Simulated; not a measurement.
## SnP (Fm-3m): Grüneisen parameters

Wanted: mode Grüneisen parameters of SnP (Fm-3m).

Main program and level: unnamed code; DFT PBEsol, scalar-relativistic, plane waves, PAW; PAW set soft_1.

Most raw output is cut from this account.

### Step 1. The structure

The structure is cubic, space group Fm-3m (No. 225). Conventional cell: a = 5.513 Å, b = 5.513 Å, c = 5.513 Å, α = 90.00°, β = 90.00°, γ = 90.00°. Nearest to Sn lie 6 P at 2.76 Å. Nearest to P lie 6 Sn at 2.76 Å. Farther neighbours are not listed.

### Step 2. Response at finite wavevector

The cell comes from relaxations at this level that are not shown. Stability and thermal properties need the whole zone. Linear response on a 4×4×4 q mesh gives force constants as far as a supercell of that size would.

The input, input.yaml:

```yaml
crystal:
  lattice:
    - [0.0, 2.7566101466, 2.7566101466]
    - [2.7566101466, 0.0, 2.7566101466]
    - [2.7566101466, 2.7566101466, 0.0]
  atoms:
    - { symbol: Sn, position: [0.5, 0.5, 0.5] }
    - { symbol: P, position: [0.0, 0.0, 0.0] }
kpoints:
  mp_grid: { grid: [16, 16, 16] }
hamiltonian:
  xc: pbesol
  pseudopotentials: { kind: paw, paw: { folder: soft_1 }, xc_functional: pbe }
scf:
  occupations: { method: methfessel_paxton, width: 0.2 }
output:
  eigenvalues: true
phonons:
  method: dfpt
  qmesh: [4, 4, 4]
  temperatures: { t_max: 1000, t_step: 50 }
  qpath:
    path:
      - [[0.0, 0.0, 0.0], [0.5, 0.0, 0.5], [0.625, 0.25, 0.625]]
      - [[0.375, 0.375, 0.75], [0.0, 0.0, 0.0], [0.5, 0.5, 0.5], [0.5, 0.25, 0.75], [0.5, 0.0, 0.5]]
    npoints: 10
```

Command:

```bash
dft run input.yaml --threads 4 --pin off --max-ram 10240MiB --backend cpu --events-out ev --progress --plain --runs-dir out
```

Run time: 8.9 min. Hardware: 4 threads of Arm Neoverse V1, shared host; peak memory 5.2 GiB; 35 min of CPU time.

Numbers from this step:

- volume per atom: 20.95 Å³
- gap on the k-mesh: 0 eV
- sum-rule residual before enforcement: 6.77e-5 eV/Å²
- lowest frequency on the path: 0 cm⁻¹
- point group: m-3m
- highest frequency on the path or at a solved wavevector: 254.5 cm⁻¹
- mean frequency: 154.5 cm⁻¹
- Debye temperature (second moment): 310 K
- logarithmic mean frequency: 140 cm⁻¹
- highest optical mode at the zone centre (no LO-TO term): 141.0 cm⁻¹
- lowest optical zone-centre mode: 141.0 cm⁻¹
- lowest mode on the q mesh (acoustic modes at Γ apart): 53.45 cm⁻¹
- zero-point energy per atom: 28.72 meV
- heat capacity at 300 K: 23.67 J/(mol atoms K)
- vibrational entropy at 300 K: 35.53 J/(mol atoms K)

Frequencies (cm⁻¹) solved at each irreducible wavevector; negative means imaginary. Frequencies by wavevector, by row:

```csv
q in reciprocal lattice units,star,mode 1,mode 2,mode 3,mode 4,mode 5,mode 6
0 0 0,1,0,0,0,141,141,141
0 0 0.25,8,76.9,76.9,113,174.3,181.9,181.9
0 0 -0.5,4,111.3,111.3,164.2,223.2,223.2,238
0 0.25 0.25,6,53.5,53.5,122.4,161.9,161.9,245.3
0 0.25 -0.5,24,87.8,94.2,122.1,213.4,215.4,231.6
0 0.25 -0.25,12,73.3,107.2,142.1,206.3,231.8,237.5
0 -0.5 -0.5,3,61.5,61.5,87.7,189.4,189.4,252.8
0.25 -0.5 -0.25,6,80.2,80.2,117.1,215.1,222.9,222.9
```

Symmetry leaves 8 wavevectors to solve. The lowest mode among them, the acoustic zeros apart, lies at q = (0, 0.25, 0.25) and is real, 53.5 cm⁻¹.

### Step 3. Relaxing at another volume, volume ratio 0.97

The volume is scaled by 0.97 and held; symmetry leaves nothing to relax, so this is a single point. The modes can then be followed against volume.

input.yaml, the sections that differ from step 2:

```yaml
crystal:
  lattice:
    - [0.0, 2.7287636958, 2.7287636958]
    - [2.7287636958, 0.0, 2.7287636958]
    - [2.7287636958, 2.7287636958, 0.0]
  atoms:
    - { symbol: Sn, position: [0.5, 0.5, 0.5] }
    - { symbol: P, position: [0.0, 0.0, 0.0] }
output:
  forces: true
  stress: true
  eigenvalues: true
  write_density: true
  write_potential: true
  elf: true
  volumetric_format: npy
# kpoints, hamiltonian, scf: as in step 2
# phonons: removed
```

Wall time 1.8 s (4 threads); peak memory 0.37 GiB; 6.5 s of CPU time.

This step gave:

```
pressure        : 2.736 GPa
volume per atom : 20.32 Å³
```

ELF in the ac plane of the conventional cell at fractional y = 0.000, with atoms of Sn and P within 0.2 Å of it. It is the smooth field of the valence electrons, not physical close to the nuclei.

Ten even steps from '_' (0.00) to '@' (0.80), each cell a mean:
```
..**@@%%==--..____::--**@@%%::
%%@@@@**==--::..::----++%%@@%%
@@%%**--::------------::++%%@@
**++--..::--++****==::..::++**
------::--**%%@@@@##==::------
::::--==**@@@@%%%%@@##==----::
__..--==%%@@**..--%%@@**--::__
____--++%%@@==__..%%@@**--..__
__..--==##@@##==**@@%%++--::..
--------++%%@@@@@@@@**--------
====--::::++##%%%%**--::::====
%%##==::::--==++====::..--**%%
@@@@##==----------------**@@@@
++%%@@##==--..__..::--++%%@@**
__++@@%%==--______::--**@@%%..
```
Columns run along a (5.5 Å), rows up along c (5.5 Å), edges of the conventional cell, whose origin can differ from the input's. Atoms in or near the plane, at fractional coordinates: Sn at (0.50, 0.00), Sn at (0.00, 0.50), P at (0.00, 0.00), P at (0.50, 0.50).

Valence density in the ac plane of the conventional cell at fractional y = 0.000, with atoms of Sn and P within 0.2 Å of it. It is the smooth field of the valence electrons, not physical close to the nuclei.

Ten steps, logarithmic in the rise over the least value, from '0' (0 e/Å³) to '9' (11 e/Å³), each cell a mean:
```
233225899632332
332113576421233
321001233210123
211001222100012
321001233210123
753112333321246
984223323332369
985223302332379
874223333322258
542112333211135
221001222100012
221001222100012
332112454311123
333224788521233
033225899732332
```
Columns run along a (5.5 Å), rows up along c (5.5 Å), edges of the conventional cell, whose origin can differ from the input's. Atoms in or near the plane, at fractional coordinates: Sn at (0.50, 0.00), Sn at (0.00, 0.50), P at (0.00, 0.00), P at (0.50, 0.50).

Electrostatic potential energy in the ac plane of the conventional cell at fractional y = 0.000, with atoms of Sn and P within 0.2 Å of it. With pseudopotentials it is smooth inside the atoms' cores, unlike the true potential.

Values in eV, 15 rows by 15 columns, each cell a mean:
```
-38 -31  -5   8   5 -14  -5  14   7 -16  -3   9   4 -21 -37
-24 -11   5  11   8  -4 -17 -13 -16 -12   5  11   9  -3 -21
  3   7  11  12  11   7   0  -6  -4   4  10  12  12   9   4
  8  10  12  13  13  11   9   8   8  11  12  13  12  11   9
 -5   1   8  12  13  11   7   3   5   9  12  12  10   5  -3
-14 -16  -2   9  11   5 -11 -23 -18  -1   9  11   4 -12 -16
 12  -7 -13   6   8  -5 -32 -38 -37 -18   5   8  -4 -16   7
 16   0 -15   5   7  -9 -35 -38 -38 -23   3   8  -6 -13  14
  1 -14  -9   7   9  -1 -25 -35 -32 -11   7   9   0 -17  -5
-15 -10   3  10  12   8  -1  -9  -5   5  11  11   7  -4 -14
  4   7  10  12  13  12   9   7   8  11  13  13  11   8   5
  8  10  12  13  12  10   7   5   6   9  12  13  12  11   8
 -7   1   9  12  10   3  -9 -15 -13  -2   8  12  11   5  -5
-34 -22   1  10   7 -10 -14   0  -7 -16   1  10   7 -11 -31
-38 -34  -7   8   4 -15   1  16  12 -14  -5   8   3 -24 -38
```
Columns run along a (5.5 Å; values clipped at the 3rd and 97th percentile), rows up along c (5.5 Å), edges of the conventional cell, whose origin can differ from the input's. Atoms in or near the plane, at fractional coordinates: Sn at (0.50, 0.00), Sn at (0.00, 0.50), P at (0.00, 0.00), P at (0.50, 0.50).

### Step 4. Phonons at the other volume, volume ratio 0.97

The phonons are repeated at this volume on the same k and q meshes.

input.yaml, the sections that differ from step 3:

```yaml
output:
  eigenvalues: true
phonons:
  method: dfpt
  qmesh: [4, 4, 4]
  temperatures: { t_max: 1000, t_step: 50 }
  qpath:
    path:
      - [[0.0, 0.0, 0.0], [0.5, 0.0, 0.5], [0.625, 0.25, 0.625]]
      - [[0.375, 0.375, 0.75], [0.0, 0.0, 0.0], [0.5, 0.5, 0.5], [0.5, 0.25, 0.75], [0.5, 0.0, 0.5]]
    npoints: 10
# crystal, kpoints, hamiltonian, scf: as in step 3
```

It took 7.9 min on 4 threads; peak memory 5.1 GiB.

This step gave:

| Quantity | Value |
| --- | --- |
| sum-rule residual before enforcement | 5.04e-5 eV/Å² |
| highest frequency on the path or at a solved wavevector | 270.6 cm⁻¹ |
| mean frequency | 164.7 cm⁻¹ |
| Debye temperature (second moment) | 331 K |
| logarithmic mean frequency | 148.5 cm⁻¹ |
| highest optical mode at the zone centre (no LO-TO term) | 160.2 cm⁻¹ |
| lowest optical zone-centre mode | 160.2 cm⁻¹ |
| lowest mode on the q mesh (acoustic modes at Γ apart) | 54.72 cm⁻¹ |
| zero-point energy per atom | 30.63 meV |
| heat capacity at 300 K | 23.50 J/(mol atoms K) |
| vibrational entropy at 300 K | 34.15 J/(mol atoms K) |

Frequencies (cm⁻¹) solved at each irreducible wavevector; negative means imaginary. Frequencies by wavevector, by row:

```csv
q in reciprocal lattice units,star,mode 1,mode 2,mode 3,mode 4,mode 5,mode 6
0 0 0,1,0,0,0,160.2,160.2,160.2
0 0 0.25,8,81.1,81.1,117.6,193.4,197.6,197.6
0 0 -0.5,4,117.8,117.8,171.2,235.9,235.9,253.4
0 0.25 0.25,6,54.7,54.7,129.7,180.9,180.9,258.1
0 0.25 -0.5,24,92,98.8,127,229.1,230.2,248.1
0 0.25 -0.25,12,75.7,113.9,149.6,224.3,244.4,252
0 -0.5 -0.5,3,63,63,90.7,208.8,208.8,270.6
0.25 -0.5 -0.25,6,82.7,82.7,124,228.4,241.5,241.5
```

The highest optical mode at the zone centre (no LO-TO term) is 160.2 cm⁻¹, +19.2 cm⁻¹ against the base run.

### Step 5. Relaxing at another volume, volume ratio 1.03

The volume is scaled by 1.03 and held; symmetry leaves nothing to relax, so this is a single point. The modes can then be followed against volume.

input.yaml, the sections that differ from step 4:

```yaml
crystal:
  lattice:
    - [0.0, 2.7839050915, 2.7839050915]
    - [2.7839050915, 0.0, 2.7839050915]
    - [2.7839050915, 2.7839050915, 0.0]
  atoms:
    - { symbol: Sn, position: [0.5, 0.5, 0.5] }
    - { symbol: P, position: [0.0, 0.0, 0.0] }
output:
  forces: true
  stress: true
  eigenvalues: true
# kpoints, hamiltonian, scf: as in step 4
# phonons: removed
```

Wall time 1.5 s (4 threads); peak memory 0.37 GiB.

This step gave:

- pressure: -2.301 GPa
- volume per atom: 21.58 Å³

The run ends at a pressure of -2.30 GPa.

### Step 6. Phonons at the other volume, volume ratio 1.03

input.yaml: that of step 5 with these lines changed.

```diff
@@ -16,4 +16,11 @@
 output:
-  forces: true
-  stress: true
   eigenvalues: true
+phonons:
+  method: dfpt
+  qmesh: [4, 4, 4]
+  temperatures: { t_max: 1000, t_step: 50 }
+  qpath:
+    path:
+      - [[0.0, 0.0, 0.0], [0.5, 0.0, 0.5], [0.625, 0.25, 0.625]]
+      - [[0.375, 0.375, 0.75], [0.0, 0.0, 0.0], [0.5, 0.5, 0.5], [0.5, 0.25, 0.75], [0.5, 0.0, 0.5]]
+    npoints: 10
```

It took 9 min on 4 threads; peak memory 5.3 GiB.

Numbers from this step:

| Quantity | Value |
| --- | --- |
| sum-rule residual before enforcement | 6.87e-6 eV/Å² |
| highest frequency on the path or at a solved wavevector | 241 cm⁻¹ |
| mean frequency | 144.4 cm⁻¹ |
| Debye temperature (second moment) | 289 K |
| logarithmic mean frequency | 131.5 cm⁻¹ |
| highest optical mode at the zone centre (no LO-TO term) | 121.3 cm⁻¹ |
| lowest optical zone-centre mode | 121.3 cm⁻¹ |
| lowest mode on the q mesh (acoustic modes at Γ apart) | 51.53 cm⁻¹ |
| zero-point energy per atom | 26.86 meV |
| heat capacity at 300 K | 23.83 J/(mol atoms K) |
| vibrational entropy at 300 K | 37.01 J/(mol atoms K) |

Frequencies (cm⁻¹) solved at each irreducible wavevector; negative means imaginary. Frequencies by wavevector, by row:

```csv
q in reciprocal lattice units,star,mode 1,mode 2,mode 3,mode 4,mode 5,mode 6
0 0 0,1,0,0,0,121.3,121.3,121.3
0 0 0.25,8,72.8,72.8,108.6,155.2,166.3,166.3
0 0 -0.5,4,105.2,105.2,157.6,210.9,210.9,223.2
0 0.25 0.25,6,51.5,51.5,115.4,143.2,143.2,233.3
0 0.25 -0.5,24,83.5,89.7,117,198.4,201.3,215.9
0 0.25 -0.25,12,70.3,100.8,134.8,189.1,219.7,223.3
0 -0.5 -0.5,3,59.4,59.4,84.2,170.6,170.6,235.9
0.25 -0.5 -0.25,6,77,77,110.6,202.8,205.5,205.5
```

The highest optical mode at the zone centre (no LO-TO term) is 121.3 cm⁻¹, -19.7 cm⁻¹ against the base run.

### Step 7. Grüneisen parameters

The Grüneisen parameter of a mode is minus the logarithmic change of its frequency with volume, −d ln ω / d ln V; weighted by heat capacity it gives the expansion.

Numbers from this step:

* bulk modulus: 83.9 GPa

Phonon branches along the path, in cm⁻¹:

```csv
point,branch 1,branch 2,branch 3,branch 4,branch 5,branch 6
Γ,0,0,0,141,141,141
halfway,53,53,122,162,162,245
X,62,62,88,189,189,253
halfway,70,77,85,197,198,242
U,80,88,109,216,217,226
jump to K,80,88,109,216,217,226
halfway,66,95,128,173,215,215
Γ,0,0,0,141,141,141
halfway,77,77,113,174,182,182
L,111,111,164,223,223,238
halfway,96,101,139,222,226,234
W,80,80,117,215,223,223
halfway,72,84,90,202,205,236
X,62,62,88,189,189,253
```

The same for volume x 0.97:

```csv
point,branch 1,branch 2,branch 3,branch 4,branch 5,branch 6
Γ,0,0,0,160,160,160
X,63,63,91,209,209,271
U,82,92,114,232,233,244
K,82,92,114,232,233,244
Γ,0,0,0,160,160,160
L,118,118,171,236,236,253
W,83,83,124,228,242,242
X,63,63,91,209,209,271
```

The same for volume x 1.03:

```csv
point,branch 1,branch 2,branch 3,branch 4,branch 5,branch 6
Γ,0,0,0,121,121,121
X,59,59,84,171,171,236
U,77,84,105,200,202,208
K,77,84,105,200,202,208
Γ,0,0,0,121,121,121
L,105,105,158,211,211,223
W,77,77,111,203,206,206
X,59,59,84,171,171,236
```

Mode Grueneisen parameter -dln(w)/dln(V), modes matched by rank; at Γ the acoustic branches take the value of a neighbouring point of the path. Mode grüneisen parameters along the path, in :

```csv
point,branch 1,branch 2,branch 3,branch 4,branch 5,branch 6
Γ,-0.48,-0.48,2.00,4.63,4.63,4.63
halfway,1.00,1.00,1.95,3.89,3.89,1.68
X,0.98,0.98,1.24,3.37,3.37,2.29
halfway,1.20,1.15,1.22,3.08,2.96,2.42
U,1.15,1.57,1.42,2.49,2.32,2.65
jump to K,1.15,1.57,1.42,2.49,2.32,2.65
halfway,0.94,2.11,1.72,3.70,2.22,2.18
Γ,-0.56,1.82,1.50,4.63,4.63,4.63
halfway,1.80,1.80,1.33,3.67,2.87,2.87
L,1.88,1.88,1.38,1.87,1.87,2.11
halfway,1.62,1.72,1.50,2.26,1.97,2.20
W,1.19,1.19,1.91,1.98,2.69,2.69
halfway,1.02,1.20,1.56,2.62,2.97,2.52
X,0.98,0.98,1.24,3.37,3.37,2.29
```

(dS/dlnV)/C_V. Thermodynamic Grueneisen parameter against temperature:

```csv
temperature (K),thermodynamic Grueneisen parameter
50,1.68
100,1.92
150,1.98
200,2.00
250,2.01
300,2.01
350,2.02
400,2.02
450,2.02
500,2.02
550,2.02
600,2.02
650,2.02
700,2.02
750,2.02
800,2.02
850,2.02
900,2.02
950,2.02
1000,2.02
```

Gamma C_V/(B V) at the static volume. Table of volume expansion by temperature:

```csv
temperature (K),volume expansion (1e-6/K)
50,12.7
100,30.1
150,38.2
200,41.9
250,43.9
300,45.0
350,45.7
400,46.2
450,46.5
500,46.7
550,46.9
600,47.0
650,47.1
700,47.2
750,47.3
800,47.3
850,47.4
900,47.4
950,47.4
1000,47.5
```

### Step 8. Outcome

| Property | Result |
| --- | --- |
| bulk modulus | 83.9 GPa |
| thermodynamic Grüneisen parameter at 300 K | 2.012 |
| volume expansion at 300 K, estimated | 44.99 × 10⁻⁶ K⁻¹ |

By this estimate the volume grows by 45.0 × 10⁻⁶ per kelvin at 300 K. The highest optical mode at Γ goes from 160 to 121 cm⁻¹ as the cell grows, a Grüneisen parameter of 4.64. Mode parameters on the path run from -0.56 to 5.6, with a median of 1.9. Modes with negative values stiffen as the cell grows and pull against the expansion. Branches are matched by rank, so values near crossings are rough. The expansion is the Grüneisen estimate at the static volume, with the static bulk modulus. With no gap, or one that is small against the smearing, the frequencies hang on the k mesh and the smearing, most of all near Kohn anomalies. The phonon runs are without spin polarisation, although the cell has an odd electron count. Spin-orbit coupling is left out, which can matter for the heavy elements here. The PAW files were made for PBE and serve the other functionals too.

[Logs are printed without paths, hosts, clocks, repeated set-up lines and the standing remarks that a program may print on its own settings, such as how far it seeks lower states.]

[Hosts, paths, dates, database ids (printed as entryN), source tags and the programs' standing remarks are cut or masked in the printed files.]
